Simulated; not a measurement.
**NbPO5 (P4/nmm):H_i (+1), local modes and isotope shifts**

Which modes are local to H_i in NbPO5 (P4/nmm), and how do they shift with mass?

Main program and level: unnamed code; plane-wave PAW DFT, PBEsol; finite-displacement force constants among the atoms nearest to a defect, the others at rest.

## Step 1: The starting structure

The cell holds 57 atoms: 8 Nb, 8 P, 40 O and 1 H. Its edges and angles: a = 9.119 Å, b = 9.119 Å, c = 8.146 Å, α = 90.0°, β = 90.0°, γ = 90.0°. It derives from NbPO5 (space group P4/nmm). Nearest the centre at fractional (0.250, 0.250, 0.494): O41 at 0.93 Å, Nb3 at 1.05 Å, H57 at 1.68 Å, O19 at 2.27 Å, O11 at 2.28 Å, O9 at 2.28 Å, O17 at 2.28 Å, O13 at 3.12 Å. The cell carries charge +1.

The cell's shortest repeat is 8.1 Å.

## Step 2: Vibrational modes, charge +1

Displacing only the atoms next to the defect is far cheaper than the whole cell and serves for modes that stay there; each atom costs up to six self-consistent solves.

The 7 atoms nearest to the defect's light atom are displaced in turn, the others stay at rest.

The input, phon.qp1/input.yaml:

```yaml
crystal:
  lattice:
    - [6.44834444, 6.44834444, 0.0]
    - [-6.44834444, 6.44834444, 0.0]
    - [0.0, 0.0, 8.14607825]
  atoms:
    - { symbol: Nb, position: [0.25091271989, 0.75072449759, 0.10714056993] }
    - { symbol: Nb, position: [0.75224298289, 0.25086479139, 0.10716379246] }
    - { symbol: Nb, position: [0.2566824438, 0.25208740839, 0.36506606005] }
    - { symbol: Nb, position: [0.75488952531, 0.75223525037, 0.39009949468] }
    - { symbol: P, position: [0.00188509837, -0.00082454406, 0.24530083331] }
    - { symbol: P, position: [0.50531586152, 0.50254959828, 0.24772585036] }
    - { symbol: P, position: [0.00178655585, 0.50295672939, 0.24448609964] }
    - { symbol: P, position: [0.50388573467, 0.00010089008, 0.24818842679] }
    - { symbol: O, position: [0.3991470418, 0.40819044636, 0.3563699534] }
    - { symbol: O, position: [0.89919607924, 0.91108463504, 0.35860778069] }
    - { symbol: O, position: [0.11252841, 0.08866062118, 0.34656621104] }
    - { symbol: O, position: [0.60999058085, 0.5888706973, 0.35659275044] }
    - { symbol: O, position: [0.24265915907, 0.24947091565, 0.11152556074] }
    - { symbol: O, position: [0.74539028129, 0.74214291185, 0.1029632153] }
    - { symbol: O, position: [0.26010449872, 0.74964571606, 0.39337161306] }
    - { symbol: O, position: [0.76377806709, 0.23805175343, 0.39627600366] }
    - { symbol: O, position: [0.0956853302, 0.39712754815, 0.34795307703] }
    - { symbol: O, position: [0.59427569997, 0.89662707972, 0.35604308826] }
    - { symbol: O, position: [0.41502782683, 0.10977664613, 0.35680485385] }
    - { symbol: O, position: [0.91545095149, 0.60813346141, 0.35516495659] }
    - { symbol: O, position: [0.0883297789, 0.8909099911, 0.13729130874] }
    - { symbol: O, position: [0.59066708282, 0.39310481011, 0.14049653276] }
    - { symbol: O, position: [0.39395529973, 0.91372306222, 0.14468291074] }
    - { symbol: O, position: [0.89421872868, 0.41188254607, 0.14118116198] }
    - { symbol: O, position: [0.10604458847, 0.59108202658, 0.13380280897] }
    - { symbol: O, position: [0.60563659425, 0.09185212892, 0.13920421921] }
    - { symbol: O, position: [0.41111560077, 0.60367569357, 0.14228691374] }
    - { symbol: O, position: [0.91118297828, 0.10368692729, 0.13926195153] }
    - { symbol: Nb, position: [0.25272633176, 0.75069266017, 0.60799078436] }
    - { symbol: Nb, position: [0.75223459653, 0.25257047047, 0.61012484089] }
    - { symbol: Nb, position: [0.25206269369, 0.2502110887, 0.89081862452] }
    - { symbol: Nb, position: [0.75045541243, 0.75114973973, 0.88877038156] }
    - { symbol: P, position: [0.00438727046, 0.00047965039, 0.75348796303] }
    - { symbol: P, position: [0.50206985338, 0.50144597602, 0.74652816307] }
    - { symbol: P, position: [0.00272519575, 0.5016672098, 0.75016942019] }
    - { symbol: P, position: [0.50323322134, -0.00029581625, 0.74715960251] }
    - { symbol: O, position: [0.39257229599, 0.40753192099, 0.84806629708] }
    - { symbol: O, position: [0.89075352824, 0.91508823958, 0.85361179277] }
    - { symbol: O, position: [0.11222531128, 0.08531750184, 0.86542111631] }
    - { symbol: O, position: [0.60564625814, 0.58707359469, 0.85841207987] }
    - { symbol: O, position: [0.20461702801, 0.24106871037, 0.59614473258] }
    - { symbol: O, position: [0.74439840774, 0.74097672515, 0.60410371755] }
    - { symbol: O, position: [0.26887256043, 0.75060253933, 0.89342374642] }
    - { symbol: O, position: [0.7626681211, 0.23984074753, 0.89273108362] }
    - { symbol: O, position: [0.09132643935, 0.39290793332, 0.85761773272] }
    - { symbol: O, position: [0.58805122769, 0.89475447301, 0.85958220496] }
    - { symbol: O, position: [0.41116156134, 0.11077719142, 0.84845835069] }
    - { symbol: O, position: [0.91303113535, 0.60769990219, 0.85648958297] }
    - { symbol: O, position: [0.09282990624, 0.89255796377, 0.64753497965] }
    - { symbol: O, position: [0.59183902828, 0.39331047161, 0.64045589421] }
    - { symbol: O, position: [0.39804133422, 0.91295034326, 0.63750682257] }
    - { symbol: O, position: [0.89805628999, 0.41208084619, 0.6411641073] }
    - { symbol: O, position: [0.11058794669, 0.58925226625, 0.64385361992] }
    - { symbol: O, position: [0.61392803218, 0.0876862576, 0.64368625969] }
    - { symbol: O, position: [0.41400231251, 0.60504463043, 0.63699905799] }
    - { symbol: O, position: [0.9305982304, 0.115217728, 0.64188955972] }
    - { symbol: H, position: [0.09891002525, 0.21171646978, 0.60393488558] }
  host:
    repeats: [1, 1, 2]
    atoms:
      - { symbol: Nb, position: [0.25, 0.75, 0.22141388] }
      - { symbol: Nb, position: [0.75, 0.25, 0.22141388] }
      # ... 26 more atoms of the perfect host
total_charge: 1
basis:
  ecutwfc: 340
  xc_grid: 2
hamiltonian:
  xc: pbesol
kpoints:
  mp_grid: { grid: [1, 1, 1] }
scf:
  occupations: { method: fermi_dirac, width: 0.01 }
  max_iter: 60
output: {}
checkpoint:
  read: "../qp1.relax_smeared.run"
  write: "../phon.qp1.run"
  compress: false
  write_wavefunctions: false
  write_every: 100000
phonons:
  supercell: [1, 1, 1]
  displaced_sites: [2, 10, 32, 38, 40, 55, 56]
```

Launch:

```console
> dft run input.yaml --threads 4 --pin off --max-ram 7536MiB --backend cpu --events-out ev --progress --plain --runs-dir out
```

Numbers of over 12 decimals in the logs are rounded to 6 here.

Log:

```text
[... repeated set-up lines and file paths are left out, and long positions are rounded to six places ...]
Warning: basis.ecutwfc = 340 eV is below the records' recommended 420 eV, and the density's cutoff is lower with it unless basis.ecutrho_ratio is high enough to keep the records' density cutoff: compare with a run at a higher cutoff
Engine: dft, aarch64-unknown-linux-gnu
Pseudopotentials: kind: paw
Pseudopotential: Nb, paw, valence charge 13, recommended cutoff 420 eV (normal), Nb.paw
Pseudopotential: P, paw, valence charge 5, recommended cutoff 420 eV (normal), P.paw
Pseudopotential: O, paw, valence charge 6, recommended cutoff 420 eV (normal), O.paw
Pseudopotential: H, paw, valence charge 1, recommended cutoff 420 eV (normal), H.paw
Functional definition: PBEsol
  exchange = pbesol_x
  correlation = pbesol_c
Crystal: 57 atoms, lattice volume = 677.447 Å³
Basis set: ecut = 340 eV, 9617 PW (Γ), exchange–correlation on 120×120×100 points (8 copies of the dense FFT grid, shifted against one another)
Bands: 249, of which v1, the nominal top of the filled ones, is band 192 counted from 1 (191 counted from 0)
Symmetry: 1 space group operations
k-points: 1
Non-local potential: Nb, projectors of the file, l = 0: 3, l = 1: 2, l = 2: 2, l = 3: 1
Non-local potential: P, projectors of the file, l = 0: 2, l = 1: 2, l = 2: 2
Non-local potential: O, projectors of the file, l = 0: 2, l = 1: 2, l = 2: 1
Non-local potential: H, projectors of the file, l = 0: 2, l = 1: 1
PAW form: soft (Blöchl's): semilocal exchange-correlation on the pseudo side does not see the compensation charge
PAW frozen core: Nb, regenerated for the run's functional, and the local potential with it (the file was generated under x = pbe(κ = 0.804, μ = 0.219515), c = pbe(β = 0.066725))
PAW frozen core: P, regenerated for the run's functional, and the local potential with it (the file was generated under x = pbe(κ = 0.804, μ = 0.219515), c = pbe(β = 0.066725))
PAW frozen core: O, regenerated for the run's functional, and the local potential with it (the file was generated under x = pbe(κ = 0.804, μ = 0.219515), c = pbe(β = 0.066725))
PAW one-centre angular grid: Nb, 590 points (default); XC on 64 Gauss nodes
PAW one-centre angular grid: P, 110 points (default); XC on 64 Gauss nodes
PAW one-centre angular grid: O, 110 points (default); XC on 64 Gauss nodes
PAW one-centre angular grid: H, 110 points (default); XC on 64 Gauss nodes
Initial density: read from a saved state, or passed on in memory by an earlier SCF of this step, an earlier step, the calling program or the single point that the run made first
Stability of the state it starts from, as read at its close in the unpolarized treatment: not read negative (Ritz values of 1 − χ₀K, real part plus size of imaginary part, from 1.1 to 1.2, by its mixing steps under no symmetry)
Initial wavefunctions: those read from a saved state, or passed on in memory by an earlier step or the calling program
Functional: x = pbesol(κ = 0.804, μ = 0.123457), c = pbesol(β = 0.046)
iter 1 solved again at ethr=2.11e-11 eV; its pass at ethr=3.10e-3 eV (dr2=8.09e-8 eV) is discarded
SCF iter   1: F=—  HF=-64373.750621 eV  |F-HF|=—  |Δ(HF+E_count)|=         —  Δρ=3.34e-6  dr2=8.14e-8  ethr=2.11e-11  ⟨swp⟩=2.0  Hψ=699  notcnv=0
preconditioner: auto → Resta (q_TF=auto, 2.482 Å⁻¹)  ε∞=4.5  [insulator: Δε(μ)=3.055 eV  Ē_g=13.553 eV  σ=0.010 eV  W_gap=1.00  n_scr=162 (ndim 8)  ℏωp=25.5 eV  f_vac=0.069  D(μ)=0.00/eV (n_scr^D=0)  ε∞_Penn≈4.5]
SCF iter   2: F=—  HF=-64373.750621 eV  |F-HF|=—  |Δ(HF+E_count)|=   2.14e-9  Δρ=1.88e-6  dr2=2.87e-8  ethr=2.11e-11  ⟨swp⟩=2.0  Hψ=374  notcnv=0
SCF iter   3: F=—  HF=-64373.750621 eV  |F-HF|=—  |Δ(HF+E_count)|=  5.09e-10  Δρ=8.73e-7  dr2=7.82e-9  ethr=7.48e-12  ⟨swp⟩=2.0  Hψ=374  notcnv=0
[...]
SCF 8 converged in 11 iterations: F = -64373.750590 eV  dr2 = 2.67e-12
[...]
SCF 9 converged in 10 iterations: F = -64373.750589 eV  dr2 = 2.21e-13
[...]
SCF 10 converged in 11 iterations: F = -64373.750548 eV  dr2 = 3.98e-12
[...]
SCF 11 converged in 8 iterations: F = -64373.750534 eV  dr2 = 3.11e-12
[...]
SCF 12 converged in 10 iterations: F = -64373.750610 eV  dr2 = 3.46e-12
[...]
SCF 13 converged in 10 iterations: F = -64373.750605 eV  dr2 = 1.57e-13
[...]
SCF 14 converged in 11 iterations: F = -64373.750600 eV  dr2 = 2.39e-12
[...]
SCF 39 converged in 8 iterations: F = -64373.750514 eV  dr2 = 2.11e-12
[...]
SCF 40 converged in 11 iterations: F = -64373.750591 eV  dr2 = 2.50e-12
[...]
SCF 41 converged in 9 iterations: F = -64373.750605 eV  dr2 = 4.98e-12
[...]
SCF 42 converged in 11 iterations: F = -64373.750562 eV  dr2 = 4.32e-12
[...]
SCF 43 converged in 8 iterations: F = -64373.750562 eV  dr2 = 5.02e-12
SCF converged after 6 iterations
Free energy (F): -64373.750621 eV
Harris-Foulkes:  -64373.750621 eV  (|F-HF|=2.18e-11)
Internal energy: -64373.750621 eV  (E = F + TS)
E sigma→0 (E₀):  -64373.750621 eV
Fermi energy:    7.140552 eV
--- Per-component energies (eV) ---
  E_band       = -2429.821439
  E_kinetic    = 10863.922553
  E_local      = -25736.007463  (includes V_loc(G=0)·N_el)
  E_nonlocal   = 3061.742209
  E_hartree    = 8836.038165
  E_xc         = -4813.557460
  E_vxc        = -5943.470986  (∫ρ·V_xc dr)
  E_paw        = -34657.395387  (= ΣΔE_a)
  E_vpaw       = -2348.241993  (= ΣTr[D̂ρ^β])
  E_aug_tail   = 0.157955  (compensation charges beyond the density's cutoff)
  E_ewald      = -21931.941149
  E_core_change = 3.289956  (= ΣΔE_core)
  E_smearing   = -0.000000  (= −TS)
  E_closure    = 0.000000  (closes the sum)
  E_deformation_potential = 14.318199  (in the stress; not in F)
  Σ components = -64373.750621   (vs F -64373.750621, Δ=0.00e0)
--- Forces (eV/Å), atoms counted from 1 ---
  atom   1  Nb     0.00089168    -0.00089655    -0.00077317
  atom   2  Nb     0.00028824    -0.00013615     0.00012519
  atom   3  Nb     0.00383279    -0.00276229     0.00298567
  [... 5 atoms left out ...]
  atom   9  O      0.00015254     0.00107952    -0.00112735
  [... 1 atom left out ...]
  atom  11  O      0.00031730     0.00014991     0.00084192
  [... 1 atom left out ...]
  atom  13  O     -0.00109207     0.00140168    -0.00251747
  [... 3 atoms left out ...]
  atom  17  O     -0.00349200     0.00030665    -0.00118495
  [... 1 atom left out ...]
  atom  19  O     -0.00260991     0.00095160     0.00244348
  [... 11 atoms left out ...]
  atom  31  Nb     0.00159120    -0.00130354     0.00270855
  [... 9 atoms left out ...]
  atom  41  O     -0.00093440    -0.00143734    -0.00378727
  [... 14 atoms left out ...]
  atom  56  O     -0.00171944    -0.00283622    -0.00008235
  atom  57  H      0.00019449     0.00298517     0.00100599
  max |Σ_I F_I| component: 9.13e-6 eV/Å
--- Band table (eV) ---
  k-point 0: bands = ["-49.5868", "-49.3958", "-48.9043", "-48.8861", [... 241 left out ...] "15.7645", "15.8026", "15.8143", "15.8366"]
--- Phonons: 42 displaced members + reference (amplitude 0.0025 Å, Σ member SCF iterations 417) ---
  symmetry images taken by strict's conditions (phonons.symmetry_images: auto; settled by no image being taken that strict refuses)
  force constants formed among 7 of 57 sites (Nb 2, O 10, P 32, O 38, O 40, O 55, H 56); the other 50 at rest. The modes move the named sites alone.
  the frequencies, the zero-point energy and the sums are of the block with the acoustic sum rule laid on its rows. Row sums over every site: 4.6e-4 eV/Å² at the most
  transpose residual: 5.2e-4 eV/Å²
  largest component of a force at the reference: 7.5e-3 eV/Å on a named site, 7.8e-3 eV/Å on a site at rest
  frequencies among the named sites at Γ of the cell (cm⁻¹): 186.44 213.12 226.14 271.11 286.29 302.80 323.60 337.78 346.71 382.79 397.55 502.56 582.37 607.58 684.63 751.81 915.17 983.42 1024.16 1061.82 3121.13
  unstable modes among the named sites: 0
  frequencies as built, with no sum rule (cm⁻¹): 186.44 213.12 226.13 271.11 286.29 302.80 323.60 337.78 346.71 382.79 397.55 502.55 582.37 607.57 684.62 751.81 915.17 983.42 1024.16 1061.84 3121.13
  zero-point energy: 0.837449 eV/cell   skipped modes (ω ≤ 0): 0
  not written: the harmonic force-constant file, the file of eigenvectors (these modes' are written with the force constants), the density of states and the dispersion, which are of every site
```

It took 2.4 min on 4 threads of Arm Neoverse V2, shared host; peak memory 0.73 GiB; 9 min of CPU time.

Frequencies (cm⁻¹): 186, 213, 226, 271, 286, 303, 324, 338, 347, 383, 398, 503, 582, 608, 685, 752, 915, 983, 1024, 1062, 3121.

The highest modes, neighbours within 0.3 cm⁻¹ together, with the atoms that hold the largest share of the mass-weighted motion:

```
mode (cm⁻¹)  modes  mostly on  share
       3121      1        H57   0.94
       1062      1        H57   0.92
       1024      1        O56   0.57
        983      1        O39   0.57
        915      1        O11   0.97
        752      1        P33   0.59
        685      1        P33   0.50
        608      1        P33   0.45
        582      1        O41   0.60
        503      1  3 O atoms   0.60
        398      1  3 O atoms   0.91
        383      1  4 O atoms   0.91
```

Displacements in the mode at 3121 cm⁻¹, the longest set to 1:

| atom | x | y | z |
| --- | --- | --- | --- |
| H57 | 0.50 | 0.86 | -0.08 |
| O41 | -0.03 | -0.06 | 0.00 |

The same force constants with one atom's mass changed (harmonic; one of equivalent atoms and modes; a selection: the three modes with most weight on each atom were tried, and rows pass where the shift fits the atom's share). 0.113 u is the muon, whose zero-point motion makes the harmonic value poor.

```csv
atom,mass (u),new mass (u),mode (cm⁻¹),with the new mass (cm⁻¹),old over new
H57,1.008,0.113,3121,9052,0.345
H57,1.008,0.113,1062,3115,0.341
H57,1.008,2.014,3121,2275,1.372
H57,1.008,2.014,1062,769,1.380
H57,1.008,3.016,3121,1914,1.631
H57,1.008,3.016,1062,662,1.604
O56,15.999,17.999,1024,998,1.026
O41,15.999,17.999,582,560,1.041
O41,15.999,17.999,271,261,1.039
O41,15.999,17.999,226,219,1.031
O56,15.999,17.999,186,183,1.020
```

## Step 3: What came out

| Property | Result |
| --- | --- |
| atoms displaced | 7 |
| highest modes | 3121, 1062, 1024, 983 cm⁻¹ |
| highest mode lies on | H57, share 0.94 |

**Reading.** The highest mode among the displaced atoms lies at 3121 cm⁻¹, with a share of 0.94 on H57. More than 3 % above the host's highest zone-centre mode (1203 cm⁻¹, from a linear-response run of the host's unit cell, which may be at another functional or a lower cutoff, so it is good to some per cent) lie 3121 cm⁻¹ (H57). A mode above the host's spectrum can't spread into the crystal, and holding atoms can only lower the highest mode, so that one is local unless the host has higher modes off the zone centre. In the relaxed cell the nearest neighbours of H57 are O41 at 1.00 Å, O56 at 1.80 Å and O11 at 2.38 Å. Deuterium moves the 3121 cm⁻¹ mode to 2275 cm⁻¹, a ratio of 1.372 against √2 = 1.414 for a hydrogen on a fixed wall. These values are harmonic: anharmonicity lowers a free stretch of hydrogen by some per cent, and for hydrogen in a short hydrogen bond or a bridge it is much larger. Limits: harmonic modes at zero temperature, the far atoms held, one cell of 57 atoms sampled at the zone centre, and PBEsol's own bond lengths, which move frequencies by a few per cent.

[Logs are printed without paths, hosts, clocks, repeated set-up lines and the standing remarks that a program may print on its own settings, such as how far it seeks lower states.]

[Hosts, paths, dates, database ids (printed as entryN), source tags and the programs' standing remarks are cut or masked in the printed files.]

[For some hosts the program warned that the k-mesh of the response run may be too coarse for force constants and the static dielectric constant; such warnings are not shown here.]
